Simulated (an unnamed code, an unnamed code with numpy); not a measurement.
# Electron–phonon renormalisation of the gap of BaC2, part 2 of 2

Wanted: the zero-point renormalisation and temperature dependence of the gap of BaC2. The cell was relaxed beforehand at this level; its volume lies 7.0 % under that of the starting entry.

unnamed code; DFT PBEsol, scalar-relativistic, plane waves, PAW; PAW set soft_1.

So far, gap on the ground-state mesh (eV): step 2 (tighter thresholds) 1.22; step 3 (effective masses) 1.22; step 5 (phonons) 1.18. Also highest frequency (cm⁻¹): step 5 1831.

## (9) The gap's renormalisation

Each thermal configuration displaces all atoms of the supercell along all modes at once, with r.m.s. amplitudes and random signs, and is paired with its mirror image. A pair's edges are averaged and taken against the cell at rest. The pairs give the spread. Only the first pair of displaced runs is shown.

This step: DFT PBEsol, scalar-relativistic, plane waves, PAW; PAW set soft_1 (unnamed code with numpy post-processing).

This step gave:

```
gap at rest                : 1.183 eV
modes left out             : 0
atoms                      : 24
zero point renormalisation : 33.4 meV
Fröhlich term left out     : -203.5 meV at 0 K: isotropic Froehlich term of the waves longer than the supercell, not in the shifts above
```

Fixed cell; edges from the mean electrostatic potential; means over the degenerate sets; no Froehlich term for waves longer than the supercell; rows above 0 K are left out, by a rule for cells under 30 atoms. Renormalisation, by row:

| T (K) | pairs of lines | gap shift (meV) | standard error (meV) | valence edge (meV) | conduction edge (meV) | potential energy (meV/atom) | harmonic value (meV/atom) | pressure change (GPa) |
| --- | --- | --- | --- | --- | --- | --- | --- | --- |
| 0 | 6 | 33.4 | 2.3 | -3.7 | 29.7 | 33.66 | 33.27 | -0.07 |

## (10) Another volume, V/V0 0.985

A slightly different volume, for the modes' and the gap's change with it.

This step: DFT PBEsol, scalar-relativistic, plane waves, PAW; PAW set soft_1 (unnamed code).

System of this step: BaC2. The structure is trigonal, space group R-3m (No. 166). The conventional cell has a = 5.058 Å, b = 5.058 Å, c = 7.324 Å, α = 90.00°, β = 90.00°, γ = 120.00°. Ba has 14 C at 2.98 to 3.46 Å nearest. Nearest to C lie 4 C at 1.26 to 3.15 Å and 7 Ba at 2.98 to 3.46 Å. Farther neighbours are not listed.

input.yaml reads:

```yaml
crystal:
  lattice:
    - [2.5291215128, 1.4601889862, 2.4413760979]
    - [-2.5291215128, 1.4601889862, 2.4413760979]
    - [0.0, -2.9203779724, 2.4413760979]
  atoms:
    - { symbol: Ba, position: [1.0, 0.0, 0.0] }
    - { symbol: C, position: [0.5859178285, 0.5859178285, 0.5859178285] }
    - { symbol: C, position: [0.4140821715, 0.4140821715, 0.4140821715] }
kpoints:
  mp_grid: { grid: [10, 10, 10] }
hamiltonian:
  xc: pbesol
  pseudopotentials: { kind: paw, paw: { folder: soft_1 }, xc_functional: pbe }
scf:
  occupations: { method: fixed }
output:
  forces: true
  stress: true
  eigenvalues: true
relax:
  adjacent_minimum: "off"
  f_tol: 0.001
  max_steps: 60
  cell: { stress_tol: 0.01, fix: [volume] }
```

The run is started by

```bash
> dft run input.yaml --threads 4 --pin off --max-ram 10240MiB --backend cpu --events-out ev --progress --plain --runs-dir out
```

Run time: 8.5 s. Hardware: 4 threads of Arm Neoverse V1, shared host; peak memory 0.4 GiB; 31 s of CPU time.

Relaxation path:

| step | energy less that of the first step (eV) | largest force component (eV/Å) | pressure (GPa) | volume (Å³) |
| --- | --- | --- | --- | --- |
| 1 | 0.0000 | 0.4244 | 1.32 | 54.10 |
| 2 | -0.0012 | 0.0774 | 0.91 | 54.10 |
| 3 | -0.0013 | 0.0051 | 0.82 | 54.10 |
| 4 | -0.0013 | 0.0007 | 0.82 | 54.10 |
| 5* | -0.0013 | 0.0007 | 0.82 | 54.10 |

Relaxation steps marked * repeat the geometry before them on a plane-wave basis chosen anew for their cell, so energy and pressure can jump there.

Forces are held to the 12 operations that the run works with; a distortion that breaks them can't arise in this run.

```
conventional cell, symmetrised  before  after  change
                         a (Å)   5.058  5.054  -0.1 %
                         b (Å)   5.058  5.054  -0.1 %
                         c (Å)   7.324  7.338  +0.2 %
              volume (Å³/atom)   18.03  18.03  +0.0 %
```

Final coordinates:

```cif
data_structure
_symmetry_space_group_name_H-M 'P 1'
_symmetry_Int_Tables_number 1
_cell_length_a 3.8073
_cell_length_b 3.8073
_cell_length_c 3.8073
_cell_angle_alpha 83.162
_cell_angle_beta 83.162
_cell_angle_gamma 83.162
_cell_volume 54.10
loop_
_atom_site_label
_atom_site_type_symbol
_atom_site_fract_x
_atom_site_fract_y
_atom_site_fract_z
_atom_site_occupancy
Ba1 Ba 0.00000 0.00000 0.00000 1
C2 C 0.58615 0.58615 0.58615 1
C3 C 0.41385 0.41385 0.41385 1
```

This step gave:

| Property | Result |
| --- | --- |
| free energy | -6355.5921 eV |
| pressure | 0.8227 GPa |
| energy per atom | -2118.5307 eV |
| volume per atom | 18.03 Å³/atom |
| gap on the ground-state mesh | 1.142 eV |
| direct gap on the ground-state mesh | 1.995 eV |

The relaxation ends with a largest force component of 7.0e-4 eV/Å.

## (11) Band edges at this volume, V/V0 0.985

input.yaml reads:

```yaml
crystal:
  lattice:
    - [2.526793707, 1.4588450269, 2.4458763998]
    - [-2.526793707, 1.4588450269, 2.4458763998]
    - [0.0, -2.9176900538, 2.4458763998]
  atoms:
    - { symbol: Ba, position: [1.0, 0.0, 0.0] }
    - { symbol: C, position: [0.5861524961, 0.5861524961, 0.5861524961] }
    - { symbol: C, position: [0.4138475039, 0.4138475039, 0.4138475039] }
kpoints:
  mp_grid: { grid: [10, 10, 10] }
hamiltonian:
  xc: pbesol
  pseudopotentials: { kind: paw, paw: { folder: soft_1 }, xc_functional: pbe }
scf:
  occupations: { method: gaussian, width: 0.01 }
  n_extra_bands: 9
output:
  eigenvalues: true
  eigenstates: { kpoints: [[0.5, 0.5, 0.5], [0.0, 0.0, 0.0]] }
checkpoint:
  read: start.run
  write: ck
  compress: false
  write_wavefunctions: false
  write_every: 100000
```

Run time: 2.6 s. Hardware: 4 threads; peak memory 0.38 GiB; 8.7 s of CPU time.

From the run's Fermi level; bands 1 to 9 are filled. Levels at the listed points:

```
 k1   k2   k3  band 7 (eV)  band 8 (eV)  band 9 (eV)  band 10 (eV)  band 11 (eV)  band 12 (eV)
0.5  0.5  0.5       -3.909       -3.909      -0.5711         6.082         6.082         7.091
  0    0    0       -2.756       -1.424       -1.424        0.5711        0.5711         4.692
```

At this level the gap is 1.14 eV on the k-mesh of the self-consistent run, which can miss the band edges.

## (12) Phonons, V/V0 0.985

input.yaml, the sections that differ from step 11:

```yaml
scf:
  occupations: { method: fixed }
output:
  eigenvalues: true
phonons:
  method: dfpt
  qmesh: [2, 2, 2]
  temperatures: { t_max: 1000, t_step: 50 }
  qpath:
    path:
      - [[0.0, 0.0, 0.0], [0.5, 0.5, 0.5], [0.59616427, 0.40383573, 0.5]]
      - [[0.5, -0.40383573, 0.40383573], [0.5, 0.0, 0.0], [0.0, 0.0, 0.0], [0.45191787, -0.45191787, 0.0]]
      - [[0.54808213, 0.0, 0.45191787], [0.5, 0.0, 0.5], [0.0, 0.0, 0.0]]
    npoints: 10
# crystal, kpoints, hamiltonian: as in step 11
# checkpoint: removed
```

The job ended after 2.1 min (4 threads; peak memory 1.3 GiB).

LO-TO term included. Phonon branches along the path, in cm⁻¹:

| point | branch 1 | branch 2 | branch 3 | branch 4 | branch 5 | branch 6 | branch 7 | branch 8 | branch 9 |
| --- | --- | --- | --- | --- | --- | --- | --- | --- | --- |
| Γ | 0 | 0 | 0 | 178 | 178 | 295 | 305 | 305 | 1825 |
| halfway | 59 | 59 | 109 | 185 | 185 | 244 | 298 | 298 | 1831 |
| T | 92 | 92 | 110 | 204 | 204 | 237 | 275 | 275 | 1834 |
| halfway | 92 | 92 | 109 | 205 | 207 | 234 | 274 | 274 | 1834 |
| H2 | 91 | 91 | 107 | 210 | 215 | 228 | 272 | 272 | 1833 |
| jump to H0 | 91 | 91 | 107 | 210 | 215 | 228 | 272 | 272 | 1833 |
| halfway | 74 | 75 | 112 | 194 | 211 | 247 | 273 | 298 | 1830 |
| L | 51 | 57 | 130 | 198 | 203 | 267 | 283 | 313 | 1829 |
| halfway | 40 | 45 | 92 | 185 | 187 | 288 | 294 | 315 | 1827 |
| Γ | 0 | 0 | 0 | 172 | 178 | 305 | 305 | 316 | 1825 |
| halfway | 43 | 74 | 100 | 187 | 214 | 272 | 282 | 316 | 1828 |
| S0 | 49 | 98 | 102 | 168 | 223 | 240 | 261 | 301 | 1831 |
| jump to S2 | 49 | 98 | 102 | 168 | 223 | 240 | 261 | 301 | 1831 |
| halfway | 49 | 97 | 103 | 166 | 223 | 239 | 259 | 302 | 1831 |
| F | 49 | 96 | 103 | 166 | 223 | 239 | 258 | 302 | 1831 |
| halfway | 51 | 62 | 100 | 180 | 202 | 263 | 289 | 302 | 1828 |
| Γ | 0 | 0 | 0 | 174 | 178 | 305 | 305 | 306 | 1825 |

For the highest frequency, step 5 gave 1831 cm⁻¹; this run, with V/V0 0.985, gives 1834 cm⁻¹.

## (13) Another volume, V/V0 1.015

The cell differs from the one that the last finished run ended in (a 3.807 → 3.845 Å, b 3.807 → 3.845 Å, c 3.807 → 3.845 Å).

input.yaml, the sections that differ from step 12:

```yaml
crystal:
  lattice:
    - [2.5545415227, 1.4748652358, 2.4659141853]
    - [-2.5545415227, 1.4748652358, 2.4659141853]
    - [0.0, -2.9497304716, 2.4659141853]
  atoms:
    - { symbol: Ba, position: [1.0, 0.0, 0.0] }
    - { symbol: C, position: [0.5859178285, 0.5859178285, 0.5859178285] }
    - { symbol: C, position: [0.4140821715, 0.4140821715, 0.4140821715] }
output:
  forces: true
  stress: true
  eigenvalues: true
relax:
  adjacent_minimum: "off"
  f_tol: 0.001
  max_steps: 60
  cell: { stress_tol: 0.01, fix: [volume] }
# kpoints, hamiltonian, scf: as in step 12
# phonons: removed
```

The job ended after 8.5 s (4 threads; peak memory 0.41 GiB; 32 s of CPU time).

The steps of the relaxation:

| step | energy less that of the first step (eV) | largest force component (eV/Å) | pressure (GPa) | volume (Å³) |
| --- | --- | --- | --- | --- |
| 1 | 0.0000 | 0.4049 | -1.23 | 55.74 |
| 2 | -0.0012 | 0.0782 | -0.85 | 55.74 |
| 3 | -0.0012 | 0.0028 | -0.76 | 55.74 |
| 4 | -0.0012 | 0.0007 | -0.76 | 55.74 |
| 5* | -0.0012 | 0.0007 | -0.76 | 55.74 |

Relaxation steps marked * repeat the geometry before them on a plane-wave basis chosen anew for their cell, so energy and pressure can jump there.

Forces are held to the 12 operations that the run works with; a distortion that breaks them can't arise in this run.

| conventional cell, symmetrised | before | after | change |
| --- | --- | --- | --- |
| a (Å) | 5.109 | 5.114 | +0.1 % |
| b (Å) | 5.109 | 5.114 | +0.1 % |
| c (Å) | 7.398 | 7.384 | -0.2 % |
| volume (Å³/atom) | 18.58 | 18.58 | +0.0 % |

The relaxed structure:

```cif
data_structure
_symmetry_space_group_name_H-M 'P 1'
_symmetry_Int_Tables_number 1
_cell_length_a 3.8439
_cell_length_b 3.8439
_cell_length_c 3.8439
_cell_angle_alpha 83.393
_cell_angle_beta 83.393
_cell_angle_gamma 83.393
_cell_volume 55.74
loop_
_atom_site_label
_atom_site_type_symbol
_atom_site_fract_x
_atom_site_fract_y
_atom_site_fract_z
_atom_site_occupancy
Ba1 Ba 0.00000 0.00000 0.00000 1
C2 C 0.58569 0.58569 0.58569 1
C3 C 0.41431 0.41431 0.41431 1
```

This step gave:

- pressure: -0.7623 GPa
- volume per atom: 18.58 Å³/atom
- gap on the ground-state mesh: 1.223 eV
- direct gap on the ground-state mesh: 2.081 eV

The relaxation ends with a largest force component of 7.2e-4 eV/Å. Between step 10 and this run (V/V0 1.015) the value for the gap on the ground-state mesh moves from 1.14 eV to 1.22 eV.

## (14) Band edges at this volume, V/V0 1.015

input.yaml reads:

```yaml
crystal:
  lattice:
    - [2.5568830509, 1.4762171178, 2.4613998108]
    - [-2.5568830509, 1.4762171178, 2.4613998108]
    - [0.0, -2.9524342355, 2.4613998108]
  atoms:
    - { symbol: Ba, position: [1.0, 0.0, 0.0] }
    - { symbol: C, position: [0.5856881472, 0.5856881472, 0.5856881472] }
    - { symbol: C, position: [0.4143118528, 0.4143118528, 0.4143118528] }
kpoints:
  mp_grid: { grid: [10, 10, 10] }
hamiltonian:
  xc: pbesol
  pseudopotentials: { kind: paw, paw: { folder: soft_1 }, xc_functional: pbe }
scf:
  occupations: { method: gaussian, width: 0.01 }
  n_extra_bands: 9
output:
  eigenvalues: true
  eigenstates: { kpoints: [[0.5, 0.5, 0.5], [0.0, 0.0, 0.0]] }
checkpoint:
  read: start.run
  write: ck
  compress: false
  write_wavefunctions: false
  write_every: 100000
```

Wall time 2.2 s (4 threads); peak memory 0.39 GiB; 7.8 s of CPU time.

From the run's Fermi level; bands 1 to 9 are filled. Levels at the listed points:

```
 k1   k2   k3  band 7 (eV)  band 8 (eV)  band 9 (eV)  band 10 (eV)  band 11 (eV)  band 12 (eV)
0.5  0.5  0.5       -3.822       -3.822      -0.6117         5.938         5.938          6.82
  0    0    0       -2.763        -1.47        -1.47        0.6118        0.6118         4.645
```

## (15) Phonons, V/V0 1.015

input.yaml, the sections that differ from step 14:

```yaml
scf:
  occupations: { method: fixed }
output:
  eigenvalues: true
phonons:
  method: dfpt
  qmesh: [2, 2, 2]
  temperatures: { t_max: 1000, t_step: 50 }
  qpath:
    path:
      - [[0.0, 0.0, 0.0], [0.5, 0.5, 0.5], [0.5935357, 0.4064643, 0.5]]
      - [[0.5, -0.4064643, 0.4064643], [0.5, 0.0, 0.0], [0.0, 0.0, 0.0], [0.45323215, -0.45323215, 0.0]]
      - [[0.54676785, 0.0, 0.45323215], [0.5, 0.0, 0.5], [0.0, 0.0, 0.0]]
    npoints: 10
# crystal, kpoints, hamiltonian: as in step 14
# checkpoint: removed
```

Run time: 1.9 min. Hardware: 4 threads; peak memory 1.3 GiB.

LO-TO term included. The phonon branches at the labelled points (cm⁻¹):

```csv
point,branch 1,branch 2,branch 3,branch 4,branch 5,branch 6,branch 7,branch 8,branch 9
Γ,0,0,0,160,160,287,294,294,1820
halfway,58,58,105,170,170,236,287,287,1825
T,88,88,107,194,194,226,263,263,1828
halfway,88,88,106,195,197,224,262,262,1828
H2,87,87,104,199,204,218,260,260,1828
jump to H0,87,87,104,199,204,218,260,260,1828
halfway,69,71,107,182,196,235,262,288,1824
L,46,51,124,180,190,257,273,303,1823
halfway,36,41,88,170,173,277,284,305,1822
Γ,0,0,0,160,160,294,294,306,1820
halfway,38,72,94,171,202,261,271,305,1822
S0,42,95,100,152,211,228,250,291,1825
jump to S2,42,95,100,152,211,228,250,291,1825
halfway,42,94,101,151,211,227,248,291,1825
F,42,93,101,151,211,226,247,292,1825
halfway,46,60,96,166,187,254,279,292,1823
Γ,0,0,0,160,160,294,294,297,1820
```

Between step 5 and this run (V/V0 1.015) the value for the highest frequency moves from 1831 cm⁻¹ to 1828 cm⁻¹.

## (16) Thermal expansion and the gap

Mode Grüneisen parameters and the bulk modulus give the expansion, and the volume potential turns it into a shift of the gap.

This step: DFT PBEsol, scalar-relativistic, plane waves, PAW; PAW set soft_1 (unnamed code with numpy post-processing).

Numbers from this step:

```yaml
bulk_modulus: 52.8 GPa
mean_grueneisen: 1.645
volume_deformation_potential_of_the_gap: 2.71 eV
```

Modes matched by rank; isotropic. Lattice part, by row:

```csv
T (K),dV/V from the static cell (%),volume expansion (1e-6/K),gap shift (meV)
0,0.882,-,23.9
100,1.108,44.7,30
200,1.656,61.2,44.9
300,2.294,65.8,62.2
400,2.962,67.6,80.3
600,4.33,69,117.4
800,5.716,69.6,154.9
```

## (17) Summary of results

```json
{"gap shift at 0 K, 2×2×2 cells (24 atoms)": "33 meV ± 2", "shift by zero-point expansion": "24 meV", "further shift by expansion from 0 to 300 K": "38 meV"}
```

What this shows: Zero-point motion shifts the gap of BaC2 by about 33 meV in a supercell of 24 atoms. No trend with temperature is given: the rows above 0 K of cells under 30 atoms are left out as a rule. The crystal is polar: long-wave LO modes that the supercell lacks would add about -204 meV at 0 K by a Fröhlich model. The method is adiabatic and samples the harmonic distribution with a few configurations. The expansion comes from force constants on a 2×2×2 mesh, too coarse for the soft acoustic modes that set it at low temperature. Spin–orbit coupling is left out, which can shift and split bands of the heavier elements. The PAW files were made for PBE, whichever functional acts on the valence electrons.

[Launcher and loader lines and one remark on files are left out of these logs.]

[Logs are printed without paths, hosts, clocks, repeated set-up lines and the standing remarks that a program may print on its own settings, such as how far it seeks lower states.]

[Hosts, paths, dates, database ids (printed as entryN), source tags and the programs' standing remarks are cut or masked in the printed files.]
